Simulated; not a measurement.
# SrAl2Pb2 with W on a Pb site: unfolded bands, part 2 of 4

How much of the parent's band structure survives the defect in SrAl2Pb2 with W on a Pb site? Spin–orbit coupling is left out of the bands unless a step names it.

DFT, PBEsol, plane-wave PAW, default files, scalar-relativistic.

So far: Set-up; Relaxing the atoms.

## 3. Unfolding onto the small cell

The supercell folds the bands of 4 small cells together. Projecting each state on the small cell's wave vectors undoes that and gives the initial-state part of what angle-resolved photoemission maps, without matrix elements.

File input.yaml:

```yaml
crystal:
  lattice:
    - [-4.46, 4.46, 0.0]
    - [2.23, 6.69, 5.595]
    - [6.69, 2.23, -5.595]
  atoms:
    - { symbol: Pb, position: [0.381386543, 0.618613457, 0.381386543] }
    - { symbol: Pb, position: [0.8558984247, 0.9027910262, 0.6145878755] }
    - { symbol: W, position: [0.399772443, 0.100227557, 0.899772443] }
    - { symbol: Pb, position: [0.8558984247, 0.3854121245, 0.0972089738] }
    - { symbol: Pb, position: [0.6294097769, 0.3705902231, 0.6294097769] }
    - { symbol: Pb, position: [0.1074303731, 0.6294524663, 0.8443132126] }
    - { symbol: Pb, position: [0.6345869467, 0.8654130533, 0.1345869467] }
    - { symbol: Pb, position: [0.1074303731, 0.1556867874, 0.3705475337] }
    - { symbol: Sr, position: [-0.0037419242, 0.0037419242, -0.0037419242] }
    - { symbol: Sr, position: [0.5015643474, 0.245797425, 0.2489261198] }
    - { symbol: Sr, position: [-0.0123603109, 0.5123603109, 0.4876396891] }
    - { symbol: Sr, position: [0.5015643474, 0.7510738802, 0.754202575] }
    - { symbol: Al, position: [0.4768494978, 0.3429435192, 0.8722442205] }
    - { symbol: Al, position: [0.019271619, 0.6220350458, 0.1133144619] }
    - { symbol: Al, position: [0.4720077971, 0.8866855381, 0.3779649542] }
    - { symbol: Al, position: [0.0524512035, 0.1277557795, 0.6570564808] }
    - { symbol: Al, position: [0.0524512035, 0.3429435192, 0.8722442205] }
    - { symbol: Al, position: [0.4720077971, 0.6220350458, 0.1133144619] }
    - { symbol: Al, position: [0.019271619, 0.8866855381, 0.3779649542] }
    - { symbol: Al, position: [0.4768494978, 0.1277557795, 0.6570564808] }
kpoints:
  mp_grid: { grid: [6, 6, 6] }
scf:
  occupations: { method: fermi_dirac, width: 0.05 }
  n_extra_bands: 23
hamiltonian:
  xc: pbesol
  pseudopotentials: { kind: paw }
output:
  forces: true
  stress: true
  dos:
    projected:
      site_lists:
        Pb: [0, 1, 3, 4, 5, 6, 7]
        W: [2]
        Sr: [8, 9, 10, 11]
        Al: [12, 13, 14, 15, 16, 17, 18, 19]
    de: 0.05
    e_range: [-30, 12]
    method: { smearing: { sigma: 0.1, scheme: gaussian } }
  eigenstates:
    kpoints:
      - [0.0, 0.0, 0.0]
      - [0.0, 0.08333333, 0.08333333]
      - [0.0, 0.16666667, 0.16666667]
      - [0.0, 0.25, 0.25]
      - [0.0, 0.33333333, 0.33333333]
      - [0.0, 0.41666667, 0.41666667]
      # [... 33 more points ...]
      - [-0.350475, -0.3247625, 0.0257125]
      - [-0.42057, -0.289715, 0.130855]
    e_range: [-9.0, 4.0]
    unfold: { supercell_matrix: [[1, -1, 0], [2, 1, 2], [0, 1, 2]] }
  write_density: true
  write_potential: true
  elf: true
  volumetric_format: npy
```

Launch:

```
$ dft run input.yaml --threads 2 --pin off --max-ram 6144MiB --backend cpu --events-out ev --progress --plain --runs-dir out
```

Numbers of over 12 decimals in the logs are rounded to 6 here.

The program printed:

```text
[...]
Crystal: 20 atoms, lattice volume = 445.174 Å³
Basis set: ecut = 420 eV, 8689 PW (Γ), exchange–correlation on 90×128×128 points (8 copies of the dense FFT grid, shifted against one another)
Bands: 111, of which v1, the nominal top of the filled ones, is band 88 counted from 1 (87 counted from 0)
Symmetry: 4 space group operations
[...]
k-points: 46 of 216 (time reversal used)
[...]
SCF iter   1: F=—  HF=-110703.164342 eV  |F-HF|=—  |Δ(HF+E_count)|=         —  Δρ=4.09e-3  dr2=1.85e-1  ethr=1.77e-3  ⟨swp⟩=11.3  Hψ=31342  notcnv=0  defer=239
[...]
SCF iter   8: F=-110703.144207 eV  HF=-110703.144207 eV  |F-HF|=1.19e-8  |Δ(HF+E_count)|=   2.87e-8  Δρ=1.02e-6  dr2=1.62e-8  ethr=5.68e-11  ⟨swp⟩=21.3  Hψ=45919  notcnv=0
SCF 1 converged in 8 iterations: F = -110703.144207 eV  dr2 = 1.62e-8
[...]
NSCF: frozen V_eff on 41 k-points
SCF converged after 8 iterations
Free energy (F): -110703.144207 eV
[...]
Internal energy: -110703.065530 eV  (E = F + TS)
E sigma→0 (E₀):  -110703.104869 eV
Entropy (-TS):   -0.078677 eV (-3.934 meV/atom)
Fermi energy:    11.496969 eV
[...]
--- Forces (eV/Å), atoms counted from 1 ---
  atom   1  Pb    -0.00000000     0.00000000    -0.00524573
  atom   2  Pb    -0.00086805    -0.00086805    -0.00607629
  atom   3  W     -0.00000000     0.00000000     0.00144373
  atom   4  Pb     0.00086805     0.00086805    -0.00607629
  atom   5  Pb     0.00000000    -0.00000000     0.00405703
  atom   6  Pb    -0.00012928    -0.00012928     0.00856722
  atom   7  Pb    -0.00000000    -0.00000000    -0.00181204
  atom   8  Pb     0.00012928     0.00012928     0.00856722
  atom   9  Sr    -0.00000000     0.00000000     0.00178538
  atom  10  Sr     0.00186775     0.00186775     0.00286295
  atom  11  Sr     0.00000000    -0.00000000    -0.00346440
  atom  12  Sr    -0.00186775    -0.00186775     0.00286295
  atom  13  Al    -0.00330689    -0.00007810    -0.00269750
  atom  14  Al     0.00375400     0.00310745     0.00082802
  atom  15  Al    -0.00375400    -0.00310745     0.00082802
  atom  16  Al     0.00330689     0.00007810    -0.00269750
  atom  17  Al    -0.00007810    -0.00330689    -0.00269750
  atom  18  Al     0.00310745     0.00375400     0.00082802
  atom  19  Al    -0.00310745    -0.00375400     0.00082802
  atom  20  Al     0.00007810     0.00330689    -0.00269750
  max |Σ_I F_I| component: 6.17e-6 eV/Å
--- Stress (GPa, compression-positive) ---
       12.463246      -0.230957      -0.000000
       -0.230957      12.463246      -0.000000
       -0.000000      -0.000000      14.484554
  P = ⅓ Tr σ = 13.1370 GPa (131.370 kbar)
--- Band table (eV; the first three rows and the last of 46) ---
  k-point 0: bands = [... 84 lower, 10.5943, 10.7360, 10.9802, 11.1695, 11.3278, 11.5680, 11.8421, 12.0234, ... 19 higher]
  k-point 1: bands = [... 84 lower, 10.5425, 10.6282, 11.1368, 11.2206, 11.4934, 11.5262, 11.6005, 11.9711, ... 19 higher]
  k-point 2: bands = [... 84 lower, 10.5579, 10.7094, 11.0165, 11.1444, 11.4936, 11.7104, 11.8081, 12.1129, ... 19 higher]
  k-point 45: bands = [... 84 lower, 10.4397, 10.8694, 11.4310, 11.4626, 11.6178, 11.7104, 11.9489, 12.2669, ... 19 higher]
```

Elapsed: 7.2 min, on 2 threads of Arm Neoverse V1, shared host; peak memory 2.3 GiB.

Reading the cycles: dr2 is the Hartree energy of the density residual (eV), the measure of convergence; HF is the Harris–Foulkes estimate of the energy, which meets the free energy F at convergence.

Numbers from this step:

- pressure: 13.14 GPa
- zero of energy: Fermi level
- share of occupied states in no projected shell: 0.0125 of the occupied states in the window
- DOS at the Fermi level: 9.681 states/eV/cell

A(k,E), total over k along the path and E. Zero: Fermi level.

Ten even steps from '_' (0.02 eV⁻¹) to '@' (2.37 eV⁻¹), each cell a mean:
```
--==++**####++++**++++++==++======++**%%**----++**++@@##====
--++++++##==------++%%%%******==--++@@**----==++++**##%%****
----******==========--==++**##++--++##==--------++####%%%%##
----==##==----==----::::--==****==++++==--------**==++##@@##
----++++==----::::::::::::::--++++++====------++++**++%%@@##
**==++----==----::::::..::----==**++====++******########**++
##**----::::--------::::----==++##**++++**####**++******++++
%%##==------::::::::::::::::--========++##%%@@%%######**++==
++##++--::::----::......::--====++++====**++==----==##**++++
====**==::::::--------------==++**++++++++====--====++******
======++==--::------====--====******++========++**##++++++==
==--::++******####%%%%##**==++++--==**++--==++**##++----++**
**++====**##**======++++++**==::....::--++****%%##%%++==--::
::==--::::::--======--::----..........::==::::::::::--....::
....==--............::::::::::....::--==......::..__::::....
....::++==::..............--------====--::..::..____..--....
--::::::++++--::........--========--::..::::..________..::..
..::::::::==##%%%%%%####++--::::::::..........__________----
..........::----======--::..__________..........________..::
________________________................____________________
____________________________________________________________
..................________________________..________________
```
Columns: k along the path (Å⁻¹) from 0 to 3.89 (not evenly spaced); rows upwards: E (eV) from -8.7 to 3.47.

Peaks of A(k,E) at the labelled points: for each region the eleven nearest the zero at most, each over 6 % of that point's highest, and the highest may be left out; weight and spread sum the levels within three half widths or 0.3 eV, so near peaks share levels. Peaks of the spectral function, the first 40 of 62 rows:

```
point  weight on  E (eV)  A (1/eV)  weight near the peak  rms spread of levels (eV)
    Γ      total   -3.42     1.659                 1.772                      0.241
    Γ      total   -3.14      1.67                 1.879                       0.28
    Γ      total   -2.34     1.429                  0.96                      0.191
    Γ      total   -1.64     1.232                 1.033                      0.328
    Γ      total   -0.84     2.275                 2.187                      0.237
    Γ      total   -0.52     2.218                 2.809                      0.306
    Γ      total    0.52     1.888                 1.355                       0.16
    Γ      total    1.52      1.09                 0.914                      0.214
    Γ      total    1.84     1.024                 1.285                      0.356
    Γ      total    2.34     0.946                  0.97                      0.324
    Γ      total    3.02     0.959                  1.14                      0.336
    X      total    -6.4     2.881                  2.09                      0.089
    X      total   -4.92      0.45                 0.202                      0.192
    X      total   -4.08     1.421                 0.843                       0.12
    X      total   -2.86     2.148                 2.015                      0.264
    X      total   -1.58     1.112                 0.761                      0.178
    X      total    0.06     1.196                 1.164                      0.304
    X      total    1.88     1.464                 1.416                      0.276
    X      total    3.36     1.854                 1.457                       0.18
    P      total   -3.32     1.617                  2.46                      0.334
    P      total   -2.86     2.388                 2.288                      0.307
    P      total   -2.02     1.282                 0.852                      0.135
    P      total   -1.16     0.472                 0.298                      0.264
    P      total   -0.42     0.922                 0.804                      0.246
    P      total    0.08       0.6                 0.855                      0.371
    P      total    0.54     0.477                 0.487                      0.349
    P      total    1.14     0.584                 0.664                       0.41
    P      total    1.68     0.812                 0.597                      0.266
    P      total    2.84     2.164                 2.446                      0.283
    P      total    3.52     1.252                 1.318                       0.27
    N      total    -3.4     0.476                 0.177                          0
    N      total   -2.52     1.631                 1.742                      0.265
    N      total   -1.98     1.696                 2.584                      0.405
    N      total   -1.52     1.813                 2.291                      0.367
    N      total   -1.02      1.49                 1.575                      0.351
    N      total    0.06     2.078                 2.402                      0.341
    N      total    0.62     1.344                 1.991                      0.388
    N      total    1.04     1.478                 1.487                      0.314
    N      total    1.48     1.274                 1.334                      0.281
    N      total    2.26     1.099                 1.039                      0.358
```

The DOS has structure finer than the step of the table below, so its rows give means over 1 eV, whole bins alone (the curve runs from -20.0 to 3.23 eV). Peaks (eV: height): total -17.3: 135; Pb 6p -6.3: 4.31, -3.0: 5.43, -2.3: 4.48, -1.0: 4.04; Al 3p -3.0: 4.31, -2.3: 2.99, 2.3: 3.95, 2.8: 3.99; Pb 6s -10.8: 3.96, -10.4: 3.06, -9.9: 3.27, -9.2: 3.09; Al 3s -7.3: 1.27, -6.3: 2.79, -5.4: 1.69, 1.7: 1.59.

* holds the states left over by the projection beside any projected weight of its own, shared among the starred shells. The DOS by E, zero at the Fermi level; means over each step; 7 of 13 lines; values in states/eV/cell:

```
E (eV)   total    Pb 6p    Al 3p    Pb 6s    Al 3s     W 5d   Sr 4d*
   -19  3.0e-4   5.5e-6        0        0        0        0        0
   -18    37.1    0.292    0.305   0.0715   0.0694   0.0151        0
   -17    56.9   0.0778    0.228   0.0236    0.102   0.0238        0
   -16       0        0        0        0        0        0        0
   -15       0        0        0        0        0        0        0
   -14       0        0        0        0        0        0        0
   -13       0        0        0        0        0        0        0
   -12    1.40   0.0567    0.151    0.675    0.286  0.00209  0.00173
   -11    5.09    0.312     1.07     2.81    0.567  0.00877   0.0125
   -10    4.78    0.426     1.17     2.55    0.402   0.0375   0.0184
    -9    2.72    0.251    0.728     1.54    0.135  0.00898   0.0121
    -8  0.0175  0.00377  0.00394  0.00132  0.00568   1.0e-4   1.3e-4
    -7    2.08    0.515    0.432    0.195    0.644   0.0120   0.0173
    -6    6.35     2.85    0.781    0.403     1.82    0.132   0.0796
    -5    5.99     2.46     1.26    0.544     1.13    0.192   0.0745
    -4    6.23     2.57     2.15    0.299    0.486    0.276   0.0860
    -3    10.0     4.41     3.57    0.239    0.371    0.726    0.215
    -2    9.28     3.59     2.48    0.346    0.562     1.60    0.321
    -1    8.18     2.84     1.63    0.311    0.524     2.13    0.399
     0    8.85     2.01     2.28    0.576    0.926     1.49    0.931
     1    9.11     1.74     2.53    0.529     1.27    0.665     1.45
     2    12.9     2.03     3.61    0.579     1.36    0.611     3.27
```

Simulated valence spectra by photon energy, shown to 13 eV, since a deeper line would dwarf them at some energies; the 100 % can be that line's tail at the edge; this run's widths, added to any smearing of the DOS itself: Gaussian 0.45 eV, Lorentzian 0.2 eV plus 0.05 an eV of depth. Table of intensity by binding energy, zero at the Fermi level; values in % of the maximum within 13 eV:

```
binding energy (eV)  21.2 eV  150 eV  1486.7 eV  2150 eV  5414.7 eV
               -1.0     2.88    5.23       6.18     6.25       6.17
               -0.5     7.07    10.0       10.5     10.5       10.4
                0.0     41.0    49.3       43.8     43.3       42.6
                0.5     76.2    77.1       77.5     76.9       75.7
                1.0     99.7    88.8       99.5     99.5       99.3
                1.5     92.3    91.3       94.8     95.1       96.8
                2.0     80.1    94.1       85.7     86.6       91.7
                2.5     66.5    96.3       74.9     76.5       85.5
                3.0     53.6    98.0       65.2     67.3       79.2
                3.5     37.8    80.5       50.5     52.3       62.3
                4.0     28.4    68.0       42.9     44.4       53.3
                4.5     25.1    65.9       42.9     44.4       53.9
                5.0     23.0    65.4       43.2     44.7       54.1
                5.5     21.7    65.0       43.4     44.7       53.3
                6.0     21.5    69.3       45.6     47.0       56.1
                6.5     13.6    49.9       34.3     35.3       41.6
                7.0     7.24    35.8       25.8     26.5       30.2
                7.5     4.31    25.5       21.2     21.8       24.1
                8.0     2.52    17.4       18.6     19.2       21.0
                8.5     2.91    21.0       22.5     23.6       27.6
                9.0     5.56    36.4       34.4     36.7       47.4
                9.5     7.93    50.3       45.2     48.4       64.2
               10.0     8.15    53.9       49.3     52.7       69.0
               10.5     7.50    56.3       53.3     56.8       73.5
               11.0     5.75    57.0       55.9     59.2       74.6
               11.5        -    48.0       52.2     54.8       64.4
               12.0        -    37.8       49.0     50.8       54.6
               12.5        -    32.6       50.5     51.9       51.5
```

Maxima picked by a test of local sharpness, so broad peaks and shoulders can be missing; peaks within 0.45 eV of a curve's cut are left out. Valence peaks, by row:

```
photon energy (eV)  binding energy (eV)  height (% of the maximum within 13 eV)  main shell  its share (%)
              21.2                 1.05                                     100        W 5d          75.64
               150                 17.4                                    1589       Pb 5d          77.14
               150                 10.8                                   57.88       Pb 6s          32.05
               150                    6                                   69.54       Al 3s          43.86
               150                 2.85                                     100       Al 3p          46.13
              1487                17.35                                    2951       Pb 5d          89.49
              1487                10.95                                      56       Pb 5d          44.38
              1487                    6                                   45.72       Pb 6p          31.23
              1487                 1.05                                     100        W 5d          64.26
              2150                17.35                                    3017       Pb 5d          90.38
              2150                 10.9                                   59.44       Pb 5d           42.6
              2150                    6                                   47.08       Pb 6p          35.14
              2150                 1.05                                     100        W 5d          62.58
              5415                17.35                                    2798       Pb 5d          91.35
              5415                 10.8                                    75.8       Pb 6s          57.74
              5415                    6                                   56.24       Pb 6p          46.55
              5415                 1.05                                     100        W 5d          50.57
```

(Continued in part 3 of 4.)

[Logs are printed without paths, hosts, clocks, repeated set-up lines and the standing remarks that a program may print on its own settings, such as how far it seeks lower states.]

[Hosts, paths, dates, database ids (printed as entryN), source tags and the programs' standing remarks are cut or masked in the printed files.]

[Maps of the electrostatic potential energy from the program leave out the sawtooth potential of an applied field or a dipole correction, so their vacuum need not be flat; work functions include it.]
